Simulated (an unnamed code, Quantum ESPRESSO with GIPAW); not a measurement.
# 11B and 31P NMR of BPO4, calculated, part 2 of 2

Wanted: NMR shieldings and quadrupolar couplings for each site of BPO4.

Quantum ESPRESSO with GIPAW; PBEsol.

So far. Step 3 (Magnetic response): In this run the largest span is that of O(2) (site symmetry 1), with principal values 134.6, 143.8 and 202.9 ppm.

## (4) Field gradients

Level of this step: DFT, PBEsol, plane-wave PAW, default files, scalar-relativistic, field gradients (unnamed code).

11B and 17O have a quadrupole moment, which couples to the field gradient and broadens the lines. The gradient is a property of the ground-state density and needs no response; it is taken from a second code that counts the whole PAW charge. C_Q = eQV_zz/h, with Q = 0.04059 barn for 11B, -0.02558 barn for 17O.

This step: DFT, PBEsol, plane-wave PAW, default files (PAW set soft_2), scalar-relativistic, field gradients (unnamed code), on the same atoms.

input.yaml

```yaml
crystal:
  lattice:
    - [4.4605, 0.0, 0.0]
    - [-2.23025, 3.8629063136, 0.0]
    - [0.0, 0.0, 9.9]
  atoms:
    - { symbol: P, position: [0.5366662153, 0.5366662153, 0.5] }
    - { symbol: P, position: [0.0, 0.4633337847, 0.1666666667] }
    - { symbol: P, position: [0.4633337847, 0.0, 0.8333333333] }
    - { symbol: O, position: [0.5953708199, 0.8691932739, 0.94995613] }
    - { symbol: O, position: [0.1308067261, 0.7261775459, 0.2832894633] }
    - { symbol: O, position: [0.2738224541, 0.4046291801, 0.6166227967] }
    - { symbol: O, position: [0.8691932739, 0.5953708199, 0.05004387] }
    - { symbol: O, position: [0.7261775459, 0.1308067261, 0.7167105367] }
    - { symbol: O, position: [0.4046291801, 0.2738224541, 0.3833772033] }
    - { symbol: O, position: [0.5969949658, 0.8830192579, 0.4444860839] }
    - { symbol: O, position: [0.1169807421, 0.7139757079, 0.7778194173] }
    - { symbol: O, position: [0.2860242921, 0.4030050342, 0.1111527506] }
    - { symbol: O, position: [0.8830192579, 0.5969949658, 0.5555139161] }
    - { symbol: O, position: [0.7139757079, 0.1169807421, 0.2221805827] }
    - { symbol: O, position: [0.4030050342, 0.2860242921, 0.8888472494] }
    - { symbol: B, position: [0.5360029839, 0.5360029839, 0.0] }
    - { symbol: B, position: [0.0, 0.4639970161, 0.6666666667] }
    - { symbol: B, position: [0.4639970161, 0.0, 0.3333333333] }
kpoints:
  mp_grid: { grid: [5, 5, 2] }
scf:
  occupations: { method: fixed }
hamiltonian:
  xc: pbesol
output:
  forces: false
  stress: false
  efg: { quadrupole_moments_barn: { O: -0.02558, B: 0.04059 } }
```

On the command line:

```bash
> dft run input.yaml --threads 8 --pin off --max-ram 16384MiB --backend cpu --events-out ev --progress --plain --runs-dir out
```

The log of the run:

```text
[... set-up, SCF cycles and energies left out ...]
--- PAW observables at the nuclei: V_zz in 10²¹ V/m², potentials from the cell's mean, atoms counted from 1 ---
  atom   1  P  V_zz =    +1.362645   η = 0.5574   by run symmetry: allowed
  atom   2  P  V_zz =    +1.362645   η = 0.5574   by run symmetry: allowed
  atom   3  P  V_zz =    +1.362645   η = 0.5574   by run symmetry: allowed
  atom   4  O  V_zz =   +12.736025   η = 0.3168   by run symmetry: allowed   C_q = -7.8775 MHz
  atom   5  O  V_zz =   +12.736025   η = 0.3168   by run symmetry: allowed   C_q = -7.8775 MHz
  atom   6  O  V_zz =   +12.736025   η = 0.3168   by run symmetry: allowed   C_q = -7.8775 MHz
  atom   7  O  V_zz =   +12.736025   η = 0.3168   by run symmetry: allowed   C_q = -7.8775 MHz
  atom   8  O  V_zz =   +12.736025   η = 0.3168   by run symmetry: allowed   C_q = -7.8775 MHz
  atom   9  O  V_zz =   +12.736025   η = 0.3168   by run symmetry: allowed   C_q = -7.8775 MHz
  atom  10  O  V_zz =   +12.880259   η = 0.2979   by run symmetry: allowed   C_q = -7.9667 MHz
  atom  11  O  V_zz =   +12.880259   η = 0.2979   by run symmetry: allowed   C_q = -7.9667 MHz
  atom  12  O  V_zz =   +12.880259   η = 0.2979   by run symmetry: allowed   C_q = -7.9667 MHz
  atom  13  O  V_zz =   +12.880259   η = 0.2979   by run symmetry: allowed   C_q = -7.9667 MHz
  atom  14  O  V_zz =   +12.880259   η = 0.2979   by run symmetry: allowed   C_q = -7.9667 MHz
  atom  15  O  V_zz =   +12.880259   η = 0.2979   by run symmetry: allowed   C_q = -7.9667 MHz
  atom  16  B  V_zz =    +0.114756   η = 0.7647   by run symmetry: allowed   C_q = +0.1126 MHz
  atom  17  B  V_zz =    +0.114756   η = 0.7647   by run symmetry: allowed   C_q = +0.1126 MHz
  atom  18  B  V_zz =    +0.114756   η = 0.7647   by run symmetry: allowed   C_q = +0.1126 MHz
[the lines on potentials at the nuclei are left out]
```

It took 1.9 s on 8 threads of Arm Neoverse V2, shared host; peak memory 0.65 GiB.

The same from gipaw.x, job efg, which warns that it leaves out the neighbours' augmentation charge. V_zz in 10²¹ V/m²:

| site | unnamed code | gipaw.x | η_Q, first | η_Q, second |
| --- | --- | --- | --- | --- |
| P | 1.363 | 1.298 | 0.56 | 0.56 |
| O(1) | 12.736 | 12.244 | 0.32 | 0.33 |
| O(2) | 12.880 | 12.368 | 0.30 | 0.31 |
| B | 0.115 | 0.162 | 0.76 | 0.88 |

Among gradients over 0.05 the ratio is farthest from one on B, by 41 %; the first column is used below.

Among nuclei of half-integer spin the second-order effect is largest for 17O on O(2) (spin 5/2, C_Q -7.97 MHz): at 9.4 T it moves the centre of gravity of the MAS line by -133 ppm from δ_iso, and by a quarter of that at twice the field, by δ_Q = −(3/40)(C_Q/ν0)²(1 + η²/3)[I(I+1) − 3/4]/[I²(2I−1)²] × 10⁶ ppm with ν0 = 54.3 MHz.

## (5) NMR parameters by site

Spectra are read against a reference compound, and shifts rise as shieldings fall. A slope other than one corrects for the functional's tendency to overstate or understate differences of shielding.

Reference lines, from the same functional and files: 11B: δ = (95.3 − σ) / 1.024, zero at BF3.Et2O, fitted to 5 measured values, from BN, Ca(BH4)2, CaSi2B2O8 and LiBH4, with a scatter of 1.9 ppm r.m.s., with σ taken with the shape term of a sphere (9.3 ppm here). Kinds of site that fitted badly were split off after the misses were seen, so the scatter is that of the points kept.

Covalently bonded atoms count as neighbours within 1.18 times the sum of their radii. Otherwise a cation's neighbours lie within 1.2 times its shortest bond (1.3 for large cations, each anion's radius taken off where they differ), and an anion's are the cations that count it.

| site | atom no. | atoms in cell | surroundings | bonds (Å) | δ_iso (ppm) | C_Q (MHz) | η_Q |
| --- | --- | --- | --- | --- | --- | --- | --- |
| P | 1 | 3 | PO4, Q4(4B) | 1.53 to 1.54 | - | - | - |
| O(1) | 4 | 6 | bridging B-O-P, 137° | 1.46 to 1.54 | - | -7.88 | 0.32 |
| O(2) | 10 | 6 | bridging B-O-P, 137° | 1.46 to 1.53 | - | -7.97 | 0.30 |
| B | 16 | 3 | BO4 | 1.46 to 1.46 | -4.2 | 0.11 | 0.76 |

The 2 O sites spread over 5.8 ppm in shielding, from O(1) (least shielded) to O(2).

Simulated spectrum, 11B fast MAS, 20 T (273.3 MHz), central transition to second order, lines broadened by 0.5 ppm; rigid lattice, with dipolar and J couplings and satellite transitions left out: a single narrow line at -4.3 ppm.

Simulated spectrum: 31P MAS at 10 kHz, 23.5 T (405.4 MHz), lines broadened by 1.2 ppm; the axis counts ppm from the isotropic position of P, as −Δσ; rigid lattice, with dipolar and J couplings left out. Lines over 1.5 % of the strongest (ppm: area): 24.7: 0.02, 0.0: 1.00, -24.7: 0.02. Spinning sidebands lie 24.7 ppm apart.

## (6) Results

```
11B shift                        : -4.2 ppm
11B size of C_Q                  : 0.11 MHz
31P shielding without shape term : 316.3 ppm
17O shielding without shape term : 154.6, 160.4 ppm
17O size of C_Q                  : 7.88, 7.97 MHz
```

What this shows: 11B has one site (BO4), with isotropic shift -4.2 ppm and C_Q 0.11 MHz. No sound run at another cutoff or mesh is at hand, so convergence rests on the f-sum rule and on experience with these files. In PBE checks against another PAW code, field gradients made this way came out 2 to 6 % larger on O (three silicas and corundum) and 10 % smaller on Al (corundum alone). This build of gipaw.x prints that it is not audited and that its numbers are no references by themselves. It also reports spline_ps as false although the input sets it; why was not traced. The sphere term behind these shifts is unreliable in hexagonal and trigonal cells, by up to a few ppm.

[Banner, clock, file and message-heading lines were taken out of the pw.x and gipaw.x logs.]

[Logs are printed without paths, hosts, clocks, repeated set-up lines and the standing remarks that a program may print on its own settings, such as how far it seeks lower states.]

[Hosts, paths, dates, database ids (printed as entryN), source tags and the programs' standing remarks are cut or masked in the printed files.]

[Where no reference line passes its bar on scatter, no shift is given, so a measured shift of this compound may stand uncompared.]

[This study's Quantum ESPRESSO runs used a patched development version (8.0dev).]
